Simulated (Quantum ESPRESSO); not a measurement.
# TiSe2 (P-3m1): phonons by level of theory, part 2 of 4

Wanted: the same phonon run on TiSe2 (P-3m1) at several levels.

Quantum ESPRESSO 7.5; DFT LDA, scalar-relativistic, plane waves, GBRV ultrasoft pseudopotentials.

So far. Step 2 (A first look): No gap opens on this mesh, so smearing is kept; the start stands at -4.8 GPa. Step 4 (Ground state): The cell stands at -0.040 GPa, close enough for phonons.

## (5) Zone-centre response

At q = 0 one unit cell holds all displacements; symmetry groups them into irreducible representations that are solved one by one. With smeared occupations no response to a homogeneous field can be asked.

ph.in reads:

```
phonons
 &inputph
    prefix='x',
    outdir='./tmp',
    fildyn='g.dyn',
    tr2_ph=1.0d-18,
    alpha_mix(1)=0.4,
    nmix_ph=8,
 /
0.000000000000 0.000000000000 0.000000000000
```

Started as:

```bash
> OMP_NUM_THREADS=1 mpirun -n 4 ph.x -nk 4 -in ph.in > ph.out
```

Output:

```text
[banners, grids, parts of the stress and lines that vanish by symmetry left out]
[banner, memory and clock lines left out]
Program PHONON v.7.5

     ./tmp/x.save/

     IMPORTANT: XC functional enforced from input :
     Exchange-correlation= PZ
                           (   1   1   0   0   0   0   0)
     Any further DFT definition will be discarded
     Please, verify this is what you really want

     G-vector sticks info

     Check: negative core charge=   -0.000002

     negative rho (up, down):  8.111E-04 0.000E+00
     Reading collected, re-writing distributed wavefunctions in ./tmp/

     Number and degeneracy of irreps per q-point
       N         xq(1)         xq(2)         xq(3)   N irreps
       1   0.000000000   0.000000000   0.000000000       6
        1   2   1   1   2   2

     Calculation of q =    0.0000000   0.0000000   0.0000000

     phonons

     bravais-lattice index     =            4
     lattice parameter (alat)  =       6.5034  a.u.
     unit-cell volume          =     399.9411 (a.u.)^3
     number of atoms/cell      =            3
     number of atomic types    =            2
     kinetic-energy cut-off    =      40.0000  Ry
     charge density cut-off    =     240.0000  Ry
     convergence threshold     =      1.0E-18
     beta                      =       0.4000
     number of iterations used =            8
     Exchange-correlation= PZ
                           (   1   1   0   0   0   0   0)

     celldm(1)=    6.50343  celldm(2)=    0.00000  celldm(3)=    1.67895
     celldm(4)=    0.00000  celldm(5)=    0.00000  celldm(6)=    0.00000

     crystal axes: (cart. coord. in units of alat)
               a(1) = (  1.0000  0.0000  0.0000 )
               a(2) = ( -0.5000  0.8660  0.0000 )
               a(3) = (  0.0000  0.0000  1.6790 )

     reciprocal axes: (cart. coord. in units 2 pi/alat)
               b(1) = (  1.0000  0.5774 -0.0000 )
               b(2) = (  0.0000  1.1547  0.0000 )
               b(3) = (  0.0000 -0.0000  0.5956 )

     Atoms inside the unit cell:

     Cartesian axes

     site n.  atom      mass           positions (alat units)
        1  Ti     47.8670   tau(    1) = (    0.00000    0.00000    0.00000  )
        2  Se     78.9710   tau(    2) = (   -0.00000    0.57735    0.44642  )
        3  Se     78.9710   tau(    3) = (    0.50000    0.28868    1.23253  )

     Computing dynamical matrix for
                    q = (   0.0000000   0.0000000   0.0000000 )

     13 Sym.Ops. (with q -> -q+G )

     G cutoff =  257.1201  (  25031 G-vectors)     FFT grid: ( 36, 36, 54)
     G cutoff =  171.4134  (  13597 G-vectors)  smooth grid: ( 27, 27, 45)

     number of k points=    43  Marzari-Vanderbilt smearing, width (Ry)=  0.0200
                       cart. coord. in units 2pi/alat
        k(    1) = (   0.0000000   0.0000000   0.0000000), wk =   0.0061728
        k(    2) = (   0.0000000   0.0000000   0.1489023), wk =   0.0123457
        k(    3) = (   0.0000000   0.0000000  -0.2978045), wk =   0.0061728
        [... further k-points left out ...]

     PseudoPot. # 1 for Ti read from file:
     ./pseudo/Ti.upf
     Pseudo is Ultrasoft + core correction, Zval = 12.0
     Using radial grid of  851 points,  6 beta functions with:
                l(1) =   0
                l(2) =   0
                l(3) =   1
                l(4) =   1
                l(5) =   2
                l(6) =   2
     Q(r) pseudized with  6 coefficients,  rinner =    1.000   1.000   1.000
                                                       1.000   1.000

     PseudoPot. # 2 for Se read from file:
     ./pseudo/Se.upf
     Pseudo is Ultrasoft + core correction, Zval =  6.0
     Using radial grid of  877 points,  6 beta functions with:
                l(1) =   0
                l(2) =   0
                l(3) =   1
                l(4) =   1
                l(5) =   2
                l(6) =   2
     Q(r) pseudized with  8 coefficients,  rinner =    1.300   1.300   1.300
                                                       1.300   1.300

     Mode symmetry, D_3d (-3m)  point group:

     Atomic displacements:
     There are    6 irreducible representations

     Representation     1      1 modes -  To be done

     Representation     2      2 modes -  To be done

     Representation     3      1 modes -  To be done

     Representation     4      1 modes -  To be done

     Representation     5      2 modes -  To be done

     Representation     6      2 modes -  To be done

     Alpha used in Ewald sum =   2.3000

     negative rho (up, down):  8.111E-04 0.000E+00

     Representation #   1 mode #   1

     Self-consistent Calculation

     Pert. #  1: Fermi energy shift (Ry) =    -5.3894E-01    -6.2039E-25

      iter #   1   av.it.:   7.1
      thresh= 1.000E-02 alpha_mix =  0.400 |ddv_scf|^2 =  8.526E-05

     Pert. #  1: Fermi energy shift (Ry) =     1.2599E+00    -7.7548E-26

      iter #   2   av.it.:  13.3
      thresh= 9.234E-04 alpha_mix =  0.400 |ddv_scf|^2 =  3.426E-04

     Pert. #  1: Fermi energy shift (Ry) =    -2.0948E-01     2.0680E-25

      iter #   3   av.it.:  10.6
      thresh= 1.851E-03 alpha_mix =  0.400 |ddv_scf|^2 =  7.054E-06

     Pert. #  1: Fermi energy shift (Ry) =    -1.1488E-02     1.9387E-26

      iter #   4   av.it.:  11.9
      thresh= 2.656E-04 alpha_mix =  0.400 |ddv_scf|^2 =  1.650E-08

     Pert. #  1: Fermi energy shift (Ry) =    -5.2431E-03    -9.6935E-27

      iter #   5   av.it.:  14.8
      thresh= 1.284E-05 alpha_mix =  0.400 |ddv_scf|^2 =  2.982E-10

     Pert. #  1: Fermi energy shift (Ry) =    -5.9149E-03    -6.4623E-27

      iter #   6   av.it.:  14.4
      thresh= 1.727E-06 alpha_mix =  0.400 |ddv_scf|^2 =  1.153E-10

     Pert. #  1: Fermi energy shift (Ry) =    -8.0617E-03    -6.4623E-27

      iter #   7   av.it.:  14.3
      thresh= 1.074E-06 alpha_mix =  0.400 |ddv_scf|^2 =  6.301E-13

     Pert. #  1: Fermi energy shift (Ry) =    -8.0631E-03    -6.4623E-27

      iter #   8   av.it.:  15.6
      thresh= 7.938E-08 alpha_mix =  0.400 |ddv_scf|^2 =  1.093E-14

     Pert. #  1: Fermi energy shift (Ry) =    -8.0585E-03    -6.4623E-27

      iter #   9   av.it.:  14.2
      thresh= 1.045E-08 alpha_mix =  0.400 |ddv_scf|^2 =  2.906E-15

     Pert. #  1: Fermi energy shift (Ry) =    -8.0542E-03    -6.4623E-27

      iter #  10   av.it.:  14.6
      thresh= 5.391E-09 alpha_mix =  0.400 |ddv_scf|^2 =  3.718E-17

     Pert. #  1: Fermi energy shift (Ry) =    -8.0537E-03    -6.4623E-27

      iter #  11   av.it.:  14.7
      thresh= 6.098E-10 alpha_mix =  0.400 |ddv_scf|^2 =  4.110E-18

     Pert. #  1: Fermi energy shift (Ry) =    -8.0538E-03    -6.4623E-27

      iter #  12   av.it.:  13.7
      thresh= 2.027E-10 alpha_mix =  0.400 |ddv_scf|^2 =  2.996E-19

     End of self-consistent calculation

     Convergence has been achieved

     Representation #   2 modes #   2   3

     Self-consistent Calculation
      iter #   1   av.it.:   5.7
      thresh= 1.000E-02 alpha_mix =  0.400 |ddv_scf|^2 =  8.421E-08
      iter #   2   av.it.:  14.9
      thresh= 2.902E-05 alpha_mix =  0.400 |ddv_scf|^2 =  1.981E-08
[...]
End of self-consistent calculation

     Convergence has been achieved

     Representation #   3 mode #   4

     Self-consistent Calculation
[...]
End of self-consistent calculation

     Convergence has been achieved

     Representation #   4 mode #   5

     Self-consistent Calculation
[...]
End of self-consistent calculation

     Convergence has been achieved

     Representation #   5 modes #   6   7

     Self-consistent Calculation
[...]
End of self-consistent calculation

     Convergence has been achieved

     Representation #   6 modes #   8   9

     Self-consistent Calculation
[...]
iter #   4   av.it.:  16.0
      thresh= 4.886E-06 alpha_mix =  0.400 |ddv_scf|^2 =  7.335E-11
      iter #   5   av.it.:  15.9
      thresh= 8.565E-07 alpha_mix =  0.400 |ddv_scf|^2 =  2.689E-12
      iter #   6   av.it.:  15.9
      thresh= 1.640E-07 alpha_mix =  0.400 |ddv_scf|^2 =  3.236E-13
      iter #   7   av.it.:  15.8
      thresh= 5.689E-08 alpha_mix =  0.400 |ddv_scf|^2 =  1.898E-15
      iter #   8   av.it.:  16.1
      thresh= 4.356E-09 alpha_mix =  0.400 |ddv_scf|^2 =  3.848E-17
      iter #   9   av.it.:  15.0
      thresh= 6.203E-10 alpha_mix =  0.400 |ddv_scf|^2 =  6.341E-18
      iter #  10   av.it.:  16.3
      thresh= 2.518E-10 alpha_mix =  0.400 |ddv_scf|^2 =  3.438E-20

     End of self-consistent calculation

     Convergence has been achieved

     Number of q in the star =    1
     List of q in the star:
          1   0.000000000   0.000000000   0.000000000

     Diagonalizing the dynamical matrix

     q = (    0.000000000   0.000000000   0.000000000 )

 **************************************************************************
     freq (    1) =      -0.222440 [THz] =      -7.419809 [cm-1]
     freq (    2) =      -0.174161 [THz] =      -5.809383 [cm-1]
     freq (    3) =      -0.174161 [THz] =      -5.809383 [cm-1]
     freq (    4) =       4.320725 [THz] =     144.123874 [cm-1]
     freq (    5) =       4.320725 [THz] =     144.123874 [cm-1]
     freq (    6) =       5.812111 [THz] =     193.871148 [cm-1]
     freq (    7) =       5.812111 [THz] =     193.871148 [cm-1]
     freq (    8) =       6.167728 [THz] =     205.733277 [cm-1]
     freq (    9) =       9.713713 [THz] =     324.014593 [cm-1]
 **************************************************************************

     Mode symmetry, D_3d (-3m)  point group:

     freq (   1-   1) =         -7.4  [cm-1]   --> A_2u L_2'       I
     freq (   2-   3) =         -5.8  [cm-1]   --> E_u  L_3'       I
     freq (   4-   5) =        144.1  [cm-1]   --> E_g  L_3        R
     freq (   6-   7) =        193.9  [cm-1]   --> E_u  L_3'       I
     freq (   8-   8) =        205.7  [cm-1]   --> A_1g L_1        R
     freq (   9-   9) =        324.0  [cm-1]   --> A_2u L_2'       I
```

It took 3.4 min on 4 MPI ranks of Arm Neoverse V2, shared host; 14 min of CPU time.

Read from the output:

* largest acoustic frequency at the zone centre before the sum rule: -7.42 cm⁻¹
* highest optical zone-centre mode (no LO-TO term): 324.0 cm⁻¹
* lowest optical zone-centre mode: 144.1 cm⁻¹

The acoustic modes at Γ come out as far as 7.4 cm⁻¹ from zero, where they should vanish, a small numerical error.

## (6) Modes with the sum rule

A rigid shift of the crystal must cost nothing, but grids and finite bases break this; the acoustic sum rule is imposed before the matrix is diagonalised again.

dynmat.in reads:

```
 &input
    fildyn='g.dyn',
    asr='crystal',
    fileig='dynmat.eig',
 /
```

Started as:

```bash
> dynmat.x -in dynmat.in > dynmat.out
```

Output:

```text
[banner, memory and clock lines left out]
Program DYNMAT v.7.5

     Reading Dynamical Matrix from file g.dyn
     ...Force constants read
     ...epsilon and Z* not read (not found on file)
     Acoustic Sum Rule: || Z*(ASR) - Z*(orig)|| =    0.000000E+00
     Acoustic Sum Rule: ||dyn(ASR) - dyn(orig)||=    3.923195E-04
     A direction for q was not specified:TO-LO splitting will be absent

     Polarizability (A^3 units)
     multiply by 1.000000 for Clausius-Mossotti correction
         0.000000    0.000000    0.000000
         0.000000    0.000000    0.000000
         0.000000    0.000000    0.000000

     IR activities are in (D/A)^2/amu units

# mode   [cm-1]    [THz]      IR
    1     -0.00   -0.0000    0.0000
    2     -0.00   -0.0000    0.0000
    3      0.00    0.0000    0.0000
    4    144.12    4.3207    0.0000
    5    144.12    4.3207    0.0000
    6    193.89    5.8127    0.0000
    7    193.89    5.8127    0.0000
    8    205.73    6.1677    0.0000
    9    324.02    9.7138    0.0000

[end of the log left out, with the tail of the file of modes that dynmat.x writes under the same name]
```

The job ended after 0.47 s (1 thread).

Unit eigenvectors of the mass-weighted matrix after the sum rule; no LO-TO term. The modes at Γ (shares of kinetic energy by element, %):

```csv
mode,frequency (cm⁻¹),symmetry,Ti %,Se %
1,0.0,acoustic,23,77
2,0.0,acoustic,23,77
3,0.0,acoustic,23,77
4,144.1,Eg,0,100
5,144.1,Eg,0,100
6,193.9,Eu,77,23
7,193.9,Eu,77,23
8,205.7,A1g,0,100
9,324.0,A2u,77,23
```

Displacements in mode 5 (144.1 cm⁻¹), the largest set to 1:
```
Ti1  0.00  0.00  0.00
Se2 -0.48  1.00  0.00
Se3  0.48 -1.00  0.00
```

Displacements in mode 9 (324.0 cm⁻¹), the largest set to 1:
```
Ti1  0.00  0.00  1.00
Se2  0.00  0.00 -0.30
Se3  0.00  0.00 -0.30
```

The rule moves no optical mode by more than 0.1 cm⁻¹.

## (7) Relaxation, PBE, GBRV ultrasoft

Each level has its own equilibrium cell, and frequencies belong to that cell.

The potential files change with the level, under the same file names as before.

This step: DFT PBE, scalar-relativistic, plane waves, GBRV ultrasoft pseudopotentials (Quantum ESPRESSO 7.5).

relax.in reads:

```
 &control
    calculation='vc-relax',
    prefix='x',
    outdir='./tmp',
    pseudo_dir='./pseudo',
    tprnfor=.true.,
    tstress=.true.,
    forc_conv_thr=2.0d-05,
    etot_conv_thr=1.0d-07,
    nstep=40,
 /
 &system
    ibrav=4,
    celldm(1)=6.50342641,
    celldm(3)=1.67895377,
    nat=3,
    ntyp=2,
    ecutwfc=48,
    ecutrho=288.0,
    occupations='smearing',
    smearing='mv',
    degauss=0.02,
 /
 &electrons
    conv_thr=1.0d-11,
    mixing_beta=0.7,
    electron_maxstep=100,
 /
 &ions
 /
 &cell
    press_conv_thr=0.2,
 /
ATOMIC_SPECIES
 Ti     47.8670  Ti.upf
 Se     78.9710  Se.upf
ATOMIC_POSITIONS crystal
 Ti     0.000000000   0.000000000   0.000000000
 Se     0.333333333   0.666666667   0.265893184
 Se     0.666666667   0.333333333   0.734106816
K_POINTS automatic
 9 9 4 0 0 0
```

Started as:

```bash
> OMP_NUM_THREADS=1 mpirun -n 4 pw.x -nk 4 -in relax.in > relax.out
```

Output:

```text
[banners, grids, parts of the stress and lines that vanish by symmetry left out]
[banner, memory and clock lines left out]
Program PWSCF v.7.5

[...]
kinetic-energy cutoff     =      48.0000  Ry
     charge density cutoff     =     288.0000  Ry
     scf convergence threshold =      1.0E-11
[...]
energy convergence thresh.=      1.0E-07
     force convergence thresh. =      2.0E-05
     press convergence thresh. =      2.0E-01
     Exchange-correlation= SLA  PW   PBE  PBE
                           (   1   4   3   4   0   0   0)
[...]
12 Sym. Ops., with inversion, found
[...]
number of k points=    43  Marzari-Vanderbilt smearing, width (Ry)=  0.0200
[...]
End of self-consistent calculation
[...]
the Fermi energy is     9.1884 ev
!    total energy              =    -206.69271068 Ry
[...]
scf convergence threshold =      1.1E-13
[...]
press convergence thresh. =      2.0E-01
     Exchange-correlation= SLA  PW   PBE  PBE
                           (   1   4   3   4   0   0   0)
[...]
12 Sym. Ops., with inversion, found
[...]
number of k points=    43  Marzari-Vanderbilt smearing, width (Ry)=  0.0200
[...]
End of self-consistent calculation
[...]
the Fermi energy is     6.3063 ev
!    total energy              =    -206.70383633 Ry
[...]
convergence has been achieved in  17 iterations
[...]
atom    1 type  1   force =     0.00000000   -0.00000000   -0.00000000
     atom    2 type  2   force =    -0.00000000   -0.00000000   -0.00003883
     atom    3 type  2   force =     0.00000000    0.00000000    0.00003883
     Total force =     0.000055     Total SCF correction =     0.000000
[...]
total   stress  (Ry/bohr**3)                   (kbar)     P=        0.09
[...]
XML data file, charge density, pseudopotentials, collected wavefunctions
```

Run time: 2.6 min. Hardware: 4 MPI ranks.

Relaxation path:

| step | energy less that of the first step (eV) | largest force (eV/Å) | volume (Å³) |
| --- | --- | --- | --- |
| 1 | 0.0000 | 0.3231 | 59.27 |
| 2 | -0.0694 | 0.1347 | 61.44 |
| 3 | -0.0920 | 0.3560 | 63.26 |
| 4 | -0.1015 | 0.3738 | 64.29 |
| 5 | -0.1094 | 0.3265 | 65.04 |
| 6 | -0.1183 | 0.2211 | 65.86 |
| 7 | -0.1258 | 0.0433 | 66.84 |
| 8 | -0.1285 | 0.0319 | 67.18 |
| 9 | -0.1316 | 0.0799 | 67.48 |
| 10 | -0.1356 | 0.1085 | 67.86 |
| 11 | -0.1404 | 0.1110 | 68.47 |
| 12 | -0.1452 | 0.0806 | 69.50 |
| 13 | -0.1485 | 0.0294 | 71.11 |
| 14 | -0.1493 | 0.0048 | 72.18 |
| 15 | -0.1496 | 0.0044 | 72.92 |
| 16 | -0.1497 | 0.0030 | 73.24 |
| 17 | -0.1497 | 0.0010 | 73.30 |
| 18 | -0.1497 | 0.0001 | 73.31 |
| 19 | -0.1514 | 0.0010 | 73.31 |

| cell as run | before | after | change |
| --- | --- | --- | --- |
| a (Å) | 3.441 | 3.537 | +2.8 % |
| b (Å) | 3.441 | 3.537 | +2.8 % |
| c (Å) | 5.778 | 6.766 | +17.1 % |
| volume (Å³/atom) | 19.76 | 24.44 | +23.7 % |

The atoms that moved most (Å, as changes of fractional coordinates times the final cell):

```csv
atom,dx,dy,dz,length
Se2,0.000,0.000,-0.248,0.248
Se3,0.000,0.000,0.248,0.248
```

Final coordinates:

```cif
data_structure
_symmetry_space_group_name_H-M 'P 1'
_symmetry_Int_Tables_number 1
_cell_length_a 3.5373
_cell_length_b 3.5373
_cell_length_c 6.7656
_cell_angle_alpha 90.000
_cell_angle_beta 90.000
_cell_angle_gamma 120.000
_cell_volume 73.31
loop_
_atom_site_label
_atom_site_type_symbol
_atom_site_fract_x
_atom_site_fract_y
_atom_site_fract_z
_atom_site_occupancy
Ti1 Ti 0.00000 0.00000 0.00000 1
Se2 Se 0.33333 0.66667 0.22923 1
Se3 Se 0.66667 0.33333 0.77077 1
```

Read from the output:

| Item | Value |
| --- | --- |
| volume per atom | 24.44 Å³ |
| pressure | 0.008667 GPa |

The volume changes by +23.7 % from the cell with which this run began.

## (8) Self-consistent run for the response, PBE, GBRV ultrasoft

scf.in reads:

```
 &control
    calculation='scf',
    prefix='x',
    outdir='./tmp',
    pseudo_dir='./pseudo',
    tprnfor=.true.,
    tstress=.true.,
 /
 &system
    ibrav=4,
    celldm(1)=6.68447243,
    celldm(3)=1.91266277,
    nat=3,
    ntyp=2,
    ecutwfc=40.0,
    ecutrho=240.0,
    occupations='smearing',
    smearing='mv',
    degauss=0.02,
 /
 &electrons
    conv_thr=1.0d-12,
    mixing_beta=0.7,
    electron_maxstep=100,
 /
ATOMIC_SPECIES
 Ti     47.8670  Ti.upf
 Se     78.9710  Se.upf
ATOMIC_POSITIONS crystal
 Ti     0.000000000   0.000000000   0.000000000
 Se     0.333333333   0.666666667   0.229229857
 Se     0.666666667   0.333333333   0.770770143
K_POINTS automatic
 9 9 4 0 0 0
```

Started as:

```bash
> OMP_NUM_THREADS=1 mpirun -n 4 pw.x -nk 4 -in scf.in > scf.out
```

Output:

```text
[banners, grids, parts of the stress and lines that vanish by symmetry left out]
[banner, memory and clock lines left out]
Program PWSCF v.7.5

[...]
kinetic-energy cutoff     =      40.0000  Ry
     charge density cutoff     =     240.0000  Ry
     scf convergence threshold =      1.0E-12
[...]
Exchange-correlation= SLA  PW   PBE  PBE
                           (   1   4   3   4   0   0   0)
[...]
12 Sym. Ops., with inversion, found
[...]
number of k points=    43  Marzari-Vanderbilt smearing, width (Ry)=  0.0200
[...]
End of self-consistent calculation
[...]
the Fermi energy is     6.3067 ev
!    total energy              =    -206.70370228 Ry
[...]
convergence has been achieved in  15 iterations
[...]
atom    1 type  1   force =     0.00000000    0.00000000    0.00000000
     atom    2 type  2   force =    -0.00000000   -0.00000000   -0.00002016
     atom    3 type  2   force =     0.00000000   -0.00000000    0.00002016
     Total force =     0.000029     Total SCF correction =     0.000000
[...]
total   stress  (Ry/bohr**3)                   (kbar)     P=       -0.09
[...]
XML data file, charge density, pseudopotentials, collected wavefunctions
```

Elapsed: 13 s, on 4 MPI ranks; 52 s of CPU time.

Read from the output:

```yaml
pressure: -0.009000 GPa
```

[end of part 2 of 4]

[Host names and launcher messages were left out of these logs when they were recorded.]

[Logs are printed without paths, hosts, clocks, repeated set-up lines and the standing remarks that a program may print on its own settings, such as how far it seeks lower states.]

[Hosts, paths, dates, database ids (printed as entryN), source tags and the programs' standing remarks are cut or masked in the printed files.]
